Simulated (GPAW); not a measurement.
Computed results, one entry a study.

```xyz
3
Lattice="3.798 0.000 0.000 -1.899 3.289 0.000 0.000 0.000 6.192" Properties=species:S:1:pos:R:3 pbc="T T T" subject="How the form of the self-energy moves the gap of ZrSe2 (P-3m1)" method="DFT, LDA, plane waves, PAW (and 1 further level or step)" program="GPAW 26.7.0" settings_of_one_run="cutoff 450 eV, GPAW PAW setups 1.2.1 data release, 3×3×2 k-mesh, nbands 185" cost="4 runs, 84 s in all on 4 MPI ranks of Intel Xeon 6975P-C (Granite Rapids), shared host (the runs of this entry)" notes="The database entry behind the starting cell differs from later determinations by our own check (c about 0.8 % long). The cell and positions come from the Crystallography Open Database and are kept as given unless a step says otherwise. Limits: no spin-orbit coupling. Bands and cutoff are finite, so the gap is not at the basis limit. The miss can reach some tenths of an eV and take either sign; the mesh is an error of its own. The 3×3×2 mesh is coarse for this cell, which bears on the long-range parts of exchange and screening." g0w0_godby_needs_plasmon_pole="1.376 eV" g0w0_full_frequency_hilbert_transform="1.411 eV" g0w0_multipole="1.390 eV" known_limits="not at the basis limit; no spin-orbit coupling; coarse k mesh"
Zr    0.000    0.000    0.000
Se    0.000    2.193    1.548
Se    1.899    1.096    4.644
```

[Paths, hosts, dates, memory and timing lines, banners, echoed tables and standing remarks are left out of the program output.]

[Logs are printed without paths, hosts, clocks, repeated set-up lines and the standing remarks that a program may print on its own settings, such as how far it seeks lower states.]

[Runs of the session that timed out or met a known fault of the program may be left out.]

[Hosts, paths, dates, database ids (printed as entryN), source tags and the programs' standing remarks are cut or masked in the printed files.]
